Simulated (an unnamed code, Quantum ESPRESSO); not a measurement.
# Optical response of a layer of SnS2 (model structure), part 4 of 4

A sheet has no bulk dielectric constant, so the results for SnS2 (model structure) are given per area. The structure is a model built here, which may or may not match a known phase. The cell is first relaxed with the unnamed code.

Quantum ESPRESSO 7.5; DFT, PBE, plane waves with norm-conserving potentials (PseudoDojo), scalar-relativistic, independent-particle optical response without local fields and without the non-local commutator.

So far. Step 3 (Ground state): There is a gap, 1.43 eV on this mesh (points off the mesh can give less), so no carriers' term is needed.

## (6) Dielectric function

With the density converged, the vertical transitions are summed over the zone.

This step: DFT, PBE, plane waves with norm-conserving potentials (PseudoDojo), scalar-relativistic, independent-particle optical response without local fields and without the non-local commutator (Quantum ESPRESSO 7.5).

epsilon.in

```
&inputpp
  prefix = 'x'
  outdir = './tmp'
  calculation = 'eps'
/
&energy_grid
  smeartype = 'gauss'
  intersmear = 0.2
  wmin = 0.0
  wmax = 15
  nw = 500
/
```

Run with:

```bash
mpirun -n 4 epsilon.x -nk 4 -in epsilon.in
```

Output:

```text
[banner, memory and clock lines left out]

     Broadcasting variables...

     IMPORTANT: XC functional enforced from input :
     Exchange-correlation= PBE
                           (   1   4   3   4   0   0   0)
     Any further DFT definition will be discarded

     G-vector sticks info

     Fermi energy [eV] is: -2.78807
     The system is a dielectric...
     metallic system: redefining wmin =     0.000000

     Performing eps calculation...

     xx,yy,zz plasmon frequences [eV] are:     8.205255090    8.205255090    8.322600937
```

This step gave:

```
static polarisability along x : 2.546 Å
strongest absorbance peak     : 4.941 eV
peak absorbance               : 13.80 %
```

Some rows of epsi_x.dat:

```text
# energy grid [eV]     epsi_x  epsi_y  epsi_z
#
    0.120240481    0.002359381    0.002359381    0.001316022
    0.841683367    0.020873093    0.020873093    0.009955267
    1.563126253    0.157680231    0.157680231    0.023567020
    2.284569138    0.498609477    0.498609477    0.078625040
    3.006012024    0.330932682    0.330932682    0.562122125
    3.727454910    1.365715392    1.365715392    1.103042826
    4.448897796    2.495440034    2.495440034    1.981496206
    5.170340681    2.599526996    2.599526996    1.587423556
    5.891783567    1.219036087    1.219036087    4.095006293
    6.613226453    2.000077298    2.000077298    2.593740302
    7.334669339    1.610017294    1.610017294    1.896367554
    8.056112224    2.057111737    2.057111737    2.548494653
    8.777555110    1.070330003    1.070330003    0.568286354
    9.498997996    1.019308017    1.019308017    0.605310465
   10.220440882    0.734416963    0.734416963    0.680457807
   10.941883768    1.082887624    1.082887624    0.512234326
   11.663326653    0.606399852    0.606399852    0.448544866
   12.384769539    0.360889420    0.360889420    0.561763537
   13.106212425    0.349126475    0.349126475    0.522060675
   13.827655311    0.299083183    0.299083183    0.311924778
   14.549098196    0.306562948    0.306562948    0.407264856
```

The absorbance of the free sheet, E ∥ x or y has structure finer than the step of the table below, so its rows give means over 0.5 eV, whole bins alone (the curve runs from 0 to 15 eV). Peaks (eV: height): 4.06: 12.3, 4.39: 11.2, 4.93: 13.8, 6.58: 11.4, 8.03: 13.6, 9.14: 12.2, 10.88: 10.3.

Values under the direct gap are tails of Lorentzian lines. Table of absorbance of the free sheet, E ∥ x or y by photon energy; means over each step:

| photon energy (eV) | absorbance of the free sheet, E ∥ x or y (%) |
| --- | --- |
| 0.5 | 0.00564 |
| 1.0 | 0.0295 |
| 1.5 | 0.255 |
| 2.0 | 1.23 |
| 2.5 | 0.696 |
| 3.0 | 1.08 |
| 3.5 | 2.49 |
| 4.0 | 9.55 |
| 4.5 | 8.67 |
| 5.0 | 12.4 |
| 5.5 | 10.0 |
| 6.0 | 6.77 |
| 6.5 | 9.82 |
| 7.0 | 9.88 |
| 7.5 | 11.0 |
| 8.0 | 12.6 |
| 8.5 | 10.2 |
| 9.0 | 10.2 |
| 9.5 | 8.80 |
| 10.0 | 7.06 |
| 10.5 | 7.90 |
| 11.0 | 9.28 |
| 11.5 | 6.93 |
| 12.0 | 4.75 |
| 12.5 | 3.97 |
| 13.0 | 3.82 |
| 13.5 | 3.83 |
| 14.0 | 3.98 |
| 14.5 | 3.91 |

The Im polarisability per area, E ∥ x or y has structure finer than the step of the table below, so its rows give means over 0.5 eV, whole bins alone (the curve runs from 0 to 15 eV). Peaks (eV: height): 1.95: 1.22, 4.06: 5.47, 4.36: 4.53, 4.93: 5.12, 6.58: 3.07, 8.03: 3.11, 9.14: 2.40.

Values under the direct gap are tails of Lorentzian lines. Im polarisability per area, E ∥ x or y against photon energy; means over each step:

photon energy (eV), Im polarisability per area, E ∥ x or y (Å) and a bar:
```
      0.5       0.02 
      1.0       0.04 
      1.5       0.25 ##
      2.0       0.98 ######
      2.5       0.45 ###
      3.0       0.57 ####
      3.5       1.14 ########
      4.0       4.17 ############################
      4.5       3.35 ######################
      5.0       4.49 ##############################
      5.5       3.20 #####################
      6.0       1.91 #############
      6.5       2.64 ##################
      7.0       2.47 ################
      7.5       2.59 #################
      8.0       2.84 ###################
      8.5       2.12 ##############
      9.0       1.98 #############
      9.5       1.61 ###########
     10.0       1.20 ########
     10.5       1.28 #########
     11.0       1.47 ##########
     11.5       1.02 #######
     12.0       0.65 ####
     12.5       0.52 ###
     13.0       0.48 ###
     13.5       0.46 ###
     14.0       0.47 ###
     14.5       0.44 ###
```

Re polarisability per area, E ∥ x or y against photon energy:

| photon energy (eV) | Re polarisability per area, E ∥ x or y (Å) |
| --- | --- |
| 0.0 | 2.55 |
| 0.5 | 2.58 |
| 1.0 | 2.72 |
| 1.5 | 3.10 |
| 2.0 | 2.67 |
| 2.5 | 2.67 |
| 3.0 | 3.40 |
| 3.5 | 4.38 |
| 4.0 | 4.30 |
| 4.5 | 0.998 |
| 5.0 | 0.834 |
| 5.5 | 0.0770 |
| 6.0 | 0.286 |
| 6.5 | 0.946 |
| 7.0 | 0.151 |
| 7.5 | 0.224 |
| 8.0 | -0.250 |
| 8.5 | -1.19 |
| 9.0 | -0.366 |
| 9.5 | -1.25 |
| 10.0 | -0.939 |
| 10.5 | -0.514 |
| 11.0 | -1.17 |
| 11.5 | -1.25 |
| 12.0 | -1.09 |
| 12.5 | -0.909 |
| 13.0 | -0.714 |
| 13.5 | -0.696 |
| 14.0 | -0.647 |
| 14.5 | -0.585 |
| 15.0 | -0.578 |

## (7) Summary of results

```yaml
static_polarisability_along_x: 2.55 Å
strongest_absorbance_peak: 4.94 eV
peak_absorbance: 13.8 %
```

In words: At this level (PBE, independent particles) the SnS2 sheet has a static in-plane polarisability of 2.55 Å and absorbs 1.2 % of green light at normal incidence. In the base run the highest peak of the absorbance is 13.8 % of normally incident light, at 4.94 eV (E ∥ x, up to 15 eV). Excitons and phonon-assisted transitions are missing, and so are local fields; PBE gaps are as a rule too small, which pulls the onset down and the polarisability up. Spin-orbit coupling is left out although heavy atoms are present. epsilon.x leaves out the commutator of the non-local potential, so its intensities are off, as a rule too high. The sum runs over mesh points, so small or evenly spaced maxima can still be ripples of the mesh. In the base run the cell is 18.8 Å high, and the in-plane polarisability is (ε − 1) times that height over 4π; a run in another cell uses its own height.

[Machine, clock, banner and «Message from routine» lines are left out of the logs.]

[Logs are printed without paths, hosts, clocks, repeated set-up lines and the standing remarks that a program may print on its own settings, such as how far it seeks lower states.]

[Hosts, paths, dates, database ids (printed as entryN), source tags and the programs' standing remarks are cut or masked in the printed files.]
